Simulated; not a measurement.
# The (110) face of zinc-blende SiC (16-atom slab): surface electronic structure, part 3 of 4

Aim: the bands that angle-resolved photoemission would see on the (110) face of zinc-blende SiC (16-atom slab), and the vacuum level.

DFT, PBE, plane-wave PAW, default files, scalar-relativistic.

So far, gap on the k-mesh (eV): step 2 (the crystal that the slab is cut from) 1.36.

### 4. Bands by layer (continued)

Peaks of A(k,E) at the labelled points: for each region the eleven nearest the zero at most, each over 6 % of that point's highest, and the highest may be left out; weight and spread sum the levels within three half widths or 0.3 eV, so near peaks share levels. Peaks of the spectral function, the first 40 of 112 rows:

```
point  weight on  E (eV)  A (1/eV)  weight near the peak  rms spread of levels (eV)
    X      total   -6.94     7.944                     2                          0
    X      total   -5.34      8.03                     2                          0
    X      total   -3.96     8.059                     2                          0
    X      total   -2.44     11.66                     6                      0.085
    X      total   -2.28     17.81                     8                      0.139
    X      total   -2.06     13.37                     8                      0.145
    X      total   -1.94     12.99                     6                      0.139
    X      total    -1.7     13.19                     6                      0.131
    X      total   -0.44     8.118                     2                          0
    X        top   -6.94     2.362                 0.595                          0
    X        top   -5.34      2.33                 0.581                          0
    X        top   -3.96     1.868                 0.462                          0
    X        top   -2.44     3.591                 1.704                      0.089
    X        top   -2.28     4.636                 2.166                       0.14
    X        top   -2.04     3.247                 2.068                      0.147
    X        top   -1.94     3.326                 1.255                      0.115
    X        top   -1.72     1.686                 0.987                      0.132
    X        top   -0.44       3.5                 0.872                          0
    X     middle   -6.94     2.021                 0.508                          0
    X     middle   -5.34     2.746                 0.684                          0
    X     middle   -3.96     3.241                 0.806                          0
    X     middle   -2.26     6.765                 2.746                      0.128
    X     middle   -2.06     4.994                 2.959                      0.141
    X     middle   -1.94     4.654                 2.585                      0.147
    X     middle    -1.7     7.314                 2.939                      0.115
    X     middle   -0.44     0.634                 0.141                          0
    Γ      total   -3.08     5.581                     4                      0.193
    Γ      total   -2.86     8.758                     3                      0.109
    Γ      total   -2.14     4.381                     1                          0
    Γ      total   -1.48     10.14                     3                      0.041
    Γ      total   -1.04     4.742                     1                          0
    Γ      total   -0.66     5.685                     3                      0.099
    Γ      total   -0.48     7.728                     4                      0.152
    Γ      total   -0.26     5.265                     3                      0.109
    Γ      total    1.36       4.1                     1                          0
    Γ        top   -2.86     2.319                 0.817                      0.111
    Γ        top   -2.14     0.938                  0.21                          0
    Γ        top   -1.48     2.331                  0.66                      0.038
    Γ        top   -1.04     1.561                  0.35                          0
    Γ        top   -0.68     1.299                 0.699                      0.109
```

The DOS has structure finer than the step of the table below, so its rows give means over 1 eV, whole bins alone (the curve runs from -17.5 to 5.67 eV). Peaks (eV: height): total -7.5: 8.65, -3.8: 9.25, -2.9: 9.45, -0.3: 8.08; C 2p -7.5: 4.23, -3.8: 5.47, -2.8: 6.16, -0.3: 6.63; Si 3p -3.8: 2.88, -2.9: 2.78, 2.4: 2.95, 4.9: 2.08; C 2s -11.9: 2.78, -11.4: 2.59, -10.9: 2.64, -6.8: 0.632; Si 3s -11.9: 1.14, -7.5: 2.64, 2.4: 0.430, 4.9: 0.863.

The DOS by E, zero at the valence-band maximum; means over each step; values in states/eV/cell:

```
E (eV)  total     C 2p   Si 3p    C 2s    Si 3s
   -17      0        0       0       0        0
   -16  0.147  0.00356  0.0126  0.0573   0.0723
   -15   1.27   0.0721   0.243   0.457    0.491
   -14   2.20    0.178   0.559   0.786    0.663
   -13   3.13    0.260   0.851    1.23    0.767
   -12   4.81    0.313    1.36    2.21    0.902
   -11   4.30    0.171    1.45    2.29    0.353
   -10  0.155  0.00319  0.0577  0.0898  0.00341
    -9  0.342    0.159  0.0998  0.0117   0.0693
    -8   4.61     2.24   0.879   0.240     1.23
    -7   5.15     2.45   0.908   0.519     1.24
    -6   3.14     1.59   0.780   0.354    0.386
    -5   5.55     3.04    1.71   0.338    0.411
    -4   7.10     4.17    2.17   0.314    0.369
    -3   8.34     5.39    2.42   0.192    0.231
    -2   7.76     5.57    1.82   0.121    0.116
    -1   2.82     2.19   0.448  0.0698   0.0331
     0   3.23     2.59   0.295   0.199   0.0217
     1  0.691    0.138   0.426  0.0555   0.0283
     2   3.14    0.587    1.83   0.265    0.230
     3   2.85    0.471    1.32   0.383    0.247
     4   4.03    0.837    1.50   0.438    0.340
     5   5.26    0.993    1.62   0.438    0.715
```

This run's widths, added to any smearing of the DOS itself: Gaussian 0.15 eV, Lorentzian 0.2 eV plus 0.03 an eV of depth. The intensity by binding energy, zero at the valence-band maximum; values in % of the maximum within 13 eV:

```
binding energy (eV)  21.2 eV  60 eV  150 eV  1486.7 eV  5414.7 eV
                 -1     2.58   2.81    2.47       1.10      0.758
                  0     42.4   48.2    35.3       10.2       5.68
                  1     34.1   31.5    26.4       8.32       4.65
                  2     95.2   89.6    80.0       27.5       14.9
                  3     95.6   96.5    92.8       39.6       24.3
                  4     73.5   77.9    81.8       44.3       31.4
                  5     53.2   58.5    65.6       42.3       32.6
                  6     30.1   36.2    43.8       36.1       31.2
                  7     42.1   52.2    65.8       70.2       68.2
                  8     35.5   41.8    53.2       61.4       61.8
                  9     6.15   8.95    12.6       12.8       11.7
                 10     2.80   9.53    17.1       15.3       11.6
                 11     8.02   46.9    90.6       79.4       57.5
                 12        -   49.4    96.4       98.4       80.0
                 13        -   33.2    64.7       71.9       61.9
                 14        -   22.1    43.6       52.5       47.3
                 15        -   13.0    26.3       34.8       32.6
                 16        -   3.59    7.22       9.56       8.97
                 17        -   1.37    2.60       3.08       2.78
```

Maxima picked by a test of local sharpness, so broad peaks and shoulders can be missing; peaks within 0.45 eV of a curve's cut are left out. Valence peaks, by row:

```
photon energy (eV)  binding energy (eV)  height (% of the maximum within 13 eV)  main shell  its share (%)
              21.2                7.508                                   53.27        C 2p          93.05
              21.2                3.708                                   83.39        C 2p          95.71
              21.2                2.758                                     100        C 2p          96.87
              21.2               0.3081                                   86.74        C 2p          97.94
                60                11.76                                   51.24        C 2s          67.34
                60                7.508                                   62.77        C 2p           63.2
                60                5.358                                   57.63        C 2p          68.04
                60                3.758                                    87.2        C 2p          75.37
                60                2.808                                     100        C 2p          80.66
                60               0.3081                                   96.39        C 2p          88.77
               150                11.76                                     100        C 2s          68.11
               150                7.508                                   79.23       Si 3s          33.29
               150                5.408                                   66.41        C 2p          38.39
               150                3.758                                   90.11        C 2p          47.12
               150                2.858                                   94.98        C 2p           54.3
               150               0.3081                                   69.62        C 2p          70.41
              1487                11.86                                     100        C 2s          54.62
              1487                7.508                                   97.13       Si 3s          78.55
              1487                5.458                                   45.26       Si 3s          45.71
              1487                3.808                                   46.51       Si 3p          37.89
              1487                2.958                                    39.7       Si 3p          46.06
              1487               0.3081                                   18.82        C 2s          45.17
              5415                11.91                                   80.63       Si 3s          52.66
              5415                7.508                                     100       Si 3s          89.82
              5415                5.458                                   35.74       Si 3s           67.9
              5415                3.858                                   32.08       Si 3s          61.88
              5415               0.3581                                   10.25        C 2s          50.74
```

The planar mean, electrostatic potential oscillates, so the rows of the table below give means over windows of 1.49 Å about each position, cut where the curve ends. Its maxima inside the range that stand out by 2 % of the span (Å: eV): 7.3: -6.49, 8.8: -2.81, 10.4: -3.56, 11.9: -3.49, 13.4: -3.56, 15.0: -2.81, 16.5: -6.49. Its minima: 6.5: -11.1, 8.0: -12.7, 9.5: -12.3, 11.1: -12.5, 12.6: -12.5, 14.3: -12.3, 15.8: -12.7, 17.2: -11.1.

From the valence-band maximum. The planar mean, electrostatic potential by z; means over each step:

```
z (Å)  planar mean, electrostatic potential (eV)
 0.74                                       5.54
 2.23                                       5.54
 3.72                                       5.52
 5.21                                       4.05
 6.70                                      -7.89
 8.19                                      -8.34
 9.68                                      -8.07
11.17                                      -8.21
12.66                                      -8.21
14.15                                      -8.06
15.64                                      -8.47
17.13                                      -7.64
18.62                                       4.26
20.11                                       5.53
21.60                                       5.54
23.09                                       5.54
```

The intensity has structure finer than the step of the table below, so its rows give means over 0.5 eV, whole bins alone (the curve runs from -17.5 to 1.47 eV). Peaks (eV: height): C K -7.53: 50.1, -2.53: 100.0, -0.33: 71.8; C K, E along x -7.53: 50.9, -2.63: 98.7, -0.33: 93.3; C K, E along y -7.53: 57.2, -2.13: 101; C K, E along z -7.43: 42.2, -2.33: 104, -0.33: 105; Si K-beta -11.53: 54.6, -2.93: 100.0.

Shapes are the site's partial DOS without matrix elements, which overweights lines from ligand s bands. The intensity by emission energy less the core level's binding energy, zero at the valence-band maximum; means over each step; 7 of 9 lines; values in % of the unpolarised maximum:

```
emission energy less the core level's binding energy (eV)    C K  C K, E along x  C K, E along y  C K, E along z  Si K-beta  Si K-beta, E along x  Si K-beta, E along y
                                                    -17.0  0.217           0.212           0.221           0.218       2.11                  2.11                  2.26
                                                    -16.5  0.281           0.272           0.282           0.289       2.91                  2.91                  3.11
                                                    -16.0  0.436           0.413           0.424           0.471       4.56                  4.54                  4.81
                                                    -15.5  0.837           0.783           0.791           0.937       7.87                  7.86                  8.27
                                                    -15.0   1.51            1.43            1.43            1.67       12.9                  13.0                  13.6
                                                    -14.5   2.33            2.22            2.21            2.55       18.6                  18.8                  19.9
                                                    -14.0   3.09            3.00            3.01            3.25       24.3                  24.8                  26.4
                                                    -13.5   3.77            3.69            3.75            3.87       30.1                  30.7                  33.0
                                                    -13.0   4.49            4.33            4.43            4.70       36.7                  37.3                  40.3
                                                    -12.5   4.99            4.93            4.98            5.05       44.1                  44.9                  48.8
                                                    -12.0   5.21            5.15            5.09            5.39       51.3                  51.8                  56.9
                                                    -11.5   4.66            4.52            4.54            4.92       54.2                  54.4                  61.2
                                                    -11.0   3.46            3.24            3.32            3.82       49.5                  49.1                  57.6
                                                    -10.5   2.15            1.94            2.11            2.41       33.4                  31.3                  40.6
                                                    -10.0   1.62            1.57            1.79            1.51       17.2                  15.8                  20.9
                                                     -9.5   2.30            2.31            2.87            1.70       11.8                  11.2                  14.2
                                                     -9.0   5.54            5.64            7.72            3.26       14.2                  13.4                  17.5
                                                     -8.5   15.1            15.7            18.7            10.9       23.0                  21.8                  26.7
                                                     -8.0   34.8            36.5            39.2            28.6       34.6                  32.9                  36.7
                                                     -7.5   48.5            49.0            55.3            41.1       40.2                  38.9                  41.0
                                                     -7.0   40.3            40.3            43.6            36.9       39.6                  39.0                  38.3
                                                     -6.5   30.0            29.0            32.6            28.4       37.5                  37.6                  36.7
                                                     -6.0   29.6            29.0            34.1            25.7       42.8                  43.6                  44.1
                                                     -5.5   44.7            44.3            47.7            42.1       59.7                  61.1                  59.6
                                                     -5.0   51.6            50.8            55.6            48.5       70.6                  71.8                  70.7
                                                     -4.5   57.2            57.5            62.5            51.5       78.1                  79.4                  78.1
                                                     -4.0   71.4            69.3            75.6            69.3       90.1                  92.0                  88.4
                                                     -3.5   81.8            78.4            89.4            77.7       97.7                  98.6                  97.9
                                                     -3.0   93.3            91.3            98.3            90.2       99.5                  97.7                  99.2
                                                     -2.5   99.7            96.9            99.2             103       93.1                  89.8                  90.0
                                                     -2.0   94.9            89.5            98.3            97.0       75.4                  71.8                  74.0
                                                     -1.5   70.8            72.7            77.5            62.3       50.0                  48.3                  50.7
                                                     -1.0   39.2            41.3            44.5            31.9       28.7                  26.6                  28.6
                                                     -0.5   60.2            77.1            21.3            82.3       22.3                  18.3                  19.0
                                                      0.0   42.4            50.9            9.19            67.0       14.0                  11.3                  12.1
                                                      0.5   5.80            6.21            2.03            9.17       6.14                  5.27                  5.73
                                                      1.0   1.43            1.55            1.01            1.74       3.52                  3.21                  3.37
```

Shapes are the site's partial DOS without matrix elements, which overweights lines from ligand s bands. Emission peaks, by row:

```
                line  energy (eV)  height (%)
                 C K       -7.508       50.14
                 C K       -2.558         100
                 C K      -0.3081       71.89
      C K, E along x       -7.558       51.03
      C K, E along x       -2.658        98.8
      C K, E along x      -0.3581       93.64
      C K, E along y       -7.508       57.37
      C K, E along y       -2.108       100.7
      C K, E along z       -7.458       42.34
      C K, E along z       -5.158       48.86
      C K, E along z       -3.708       79.24
      C K, E along z       -2.308       104.1
      C K, E along z      -0.3081       105.7
           Si K-beta       -11.51       54.57
           Si K-beta       -7.458       40.58
           Si K-beta       -2.958         100
Si K-beta, E along x       -11.51       54.74
Si K-beta, E along x       -7.358       39.49
Si K-beta, E along x       -3.558       98.98
Si K-beta, E along y       -11.41       61.63
Si K-beta, E along y       -7.558        41.5
Si K-beta, E along y       -3.158       100.6
Si K-beta, E along z       -11.61       47.61
Si K-beta, E along z       -6.958       41.92
Si K-beta, E along z       -2.808       103.7
Si K-beta, E along z      -0.5081       30.65
             Si L2,3       -12.11        47.9
             Si L2,3       -7.508         100
             Si L2,3       -5.458       25.17
```

Recipe: projected DOS times atomic cross section and asymmetry factor (linear light, 54.7° from the polarisation), occupied states only, Fermi edge at 300 K, a Lorentzian width of 0.2 eV growing by 0.03 eV per eV of binding energy, and a resolution of 0.15 eV. Each atom is damped by exp[−depth/(λ cos θ)], θ = 30° from the normal, λ from the universal curve. Curves are cut 10 eV under the photon energy, above any shell that the free atom's threshold puts out of reach, or at the lower edge of the window: 11.2 eV at 21.2 eV, 17.6 eV at 60 eV, 17.6 eV at 150 eV, 17.6 eV at 1486.7 eV and 17.6 eV at 5414.7 eV. Matrix elements of the solid and inelastic losses aren't modelled, nor non-dipole terms, which matter above 3 keV.

Share of each shell in the spectrum's area (%), by photon energy:

```
shell  21.2 eV  60 eV  150 eV  1486.7 eV  5414.7 eV
 C 2s      2.7   21.6    33.9       34.5       27.0
 C 2p     94.5   59.5    30.5        3.5        0.7
Si 3s      0.6    6.4    12.7       45.6       65.2
Si 3p      2.2   12.5    23.0       16.4        7.1
```

Cost of the run (SCF, states at listed k-points and DOS, PBE, SiC, 16 atoms, k-mesh 10×12×1, cutoff 420 eV): 64 s of wall time on 4 threads of Intel Xeon at 2.50GHz (Skylake/Cascade Lake), shared host.

(Continued in part 4 of 4.)

[Logs are printed without paths, hosts, clocks, repeated set-up lines and the standing remarks that a program may print on its own settings, such as how far it seeks lower states.]

[Hosts, paths, dates, database ids (printed as entryN), source tags and the programs' standing remarks are cut or masked in the printed files.]

[Maps of the electrostatic potential energy from the program leave out the sawtooth potential of an applied field or a dipole correction, so their vacuum need not be flat; work functions include it.]
